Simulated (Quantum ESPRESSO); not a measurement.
# Calculated records

```cif
data_lih
_symmetry_space_group_name_H-M 'Fm-3m'
_symmetry_Int_Tables_number 225
_cell_length_a 3.9093
_cell_length_b 3.9093
_cell_length_c 3.9093
_cell_angle_alpha 90.000
_cell_angle_beta 90.000
_cell_angle_gamma 90.000
_cell_volume 59.74
loop_
_atom_site_label
_atom_site_type_symbol
_atom_site_symmetry_multiplicity
_atom_site_Wyckoff_symbol
_atom_site_fract_x
_atom_site_fract_y
_atom_site_fract_z
_atom_site_occupancy
Li1 Li 4 a 0.00000 0.00000 0.00000 1
H1 H 4 b 0.00000 0.50000 0.00000 1
_calc_subject 'LiH (Fm-3m): what a setting does to the phonons'
_calc_method 'DFT LDA, scalar-relativistic, plane waves, PseudoDojo norm-conserving pseudopotentials'
_calc_program 'Quantum ESPRESSO 7.5'
_calc_settings_of_one_run 'cutoff 74 Ry, 12×12×12 k-mesh, fixed occupations, response threshold 1.00e-18, field response on, q point (0, 0, 0)'
_calc_notes 'The database entry behind the starting cell differs from later determinations by our own check (the deuteride, about 0.2 % short). Loose values of k divisions turn the lowest mode imaginary, an artefact that vanishes at the tightest setting. These are harmonic frequencies at zero temperature: anharmonic shifts and linewidths and thermal expansion are left out.'
_calc_space_group_after_relaxation 'Fm-3m'
_calc_volume_per_atom '7.47 Å³'
_calc_gap_on_the_k_mesh '2.54 eV'
_calc_highest_optical_zone_centre_mode_no_lo_to_term '647.5 cm⁻¹'
_calc_highest_mode_moved_by_the_lo_to_term '1099 cm⁻¹'
_calc_mean_high_frequency_dielectric_constant '5.01'
_calc_largest_born_charge_in_size_third_of_the_trace '1.03 e'
_calc_mean_static_dielectric_constant '14.4'
_calc_imaginary_optical_modes_at_the_zone_centre_no_q_mesh_in_this_session 'none'
_calc_shift_between_the_two_tightest_values_of_ecutwfc '0.19 cm⁻¹'
_calc_shift_between_the_two_tightest_values_of_k_divisions '0.080 cm⁻¹'
_calc_shift_between_the_two_tightest_values_of_ecutrho_ecutwfc '0 cm⁻¹'
_calc_shift_between_the_two_tightest_values_of_conv_thr '0.0100 cm⁻¹'
_calc_shift_between_the_two_tightest_values_of_tr2_ph '0.0100 cm⁻¹'
_calc_cheapest_settings_within_5_cm_minus1_each '59 Ry, 8×8×8 k-points, tr2_ph 1e-14'
```

Wall times in the study that this comes from, which may hold more runs than are used here (LDA, LiH, 2 atoms), on shared hosts:

| program | run | k-mesh | cutoff | hardware | runs | wall time |
| --- | --- | --- | --- | --- | --- | --- |
| Quantum ESPRESSO's pw.x | SCF | 2×2×2 to 16×16×16 | 26 Ry to 92 Ry | 4 MPI ranks of Arm Neoverse V1 | 24 | 0.77 to 2.9 s each |
| Quantum ESPRESSO's pw.x | cell relaxation | 10×10×10 | 74 Ry | 4 MPI ranks of Arm Neoverse V1 | 1 | 5.2 s |
| Quantum ESPRESSO's ph.x | phonons by linear response | 8×8×8 to 16×16×16 | 59 Ry to 92 Ry | 4 MPI ranks of Arm Neoverse V1 | 18 | 3 to 25 s each |
| Quantum ESPRESSO's dynmat.x | zone-centre modes, IR and Raman | 12×12×12 | 74 Ry | 1 thread of Arm Neoverse V1 | 2 | 0.47 s each |
| Quantum ESPRESSO's ph.x | phonons by linear response (altered settings) | 2×2×2 to 12×12×12 | 26 Ry to 74 Ry | 4 MPI ranks of Arm Neoverse V1 | 15 | 2.5 to 13 s each |

Each time is that of one step. Some steps read the files of earlier runs, which need not all be listed here.

[Host names and launcher messages were left out of these logs when they were recorded.]

[Logs are printed without paths, hosts, clocks, repeated set-up lines and the standing remarks that a program may print on its own settings, such as how far it seeks lower states.]

[Hosts, paths, dates, database ids (printed as entryN), source tags and the programs' standing remarks are cut or masked in the printed files.]
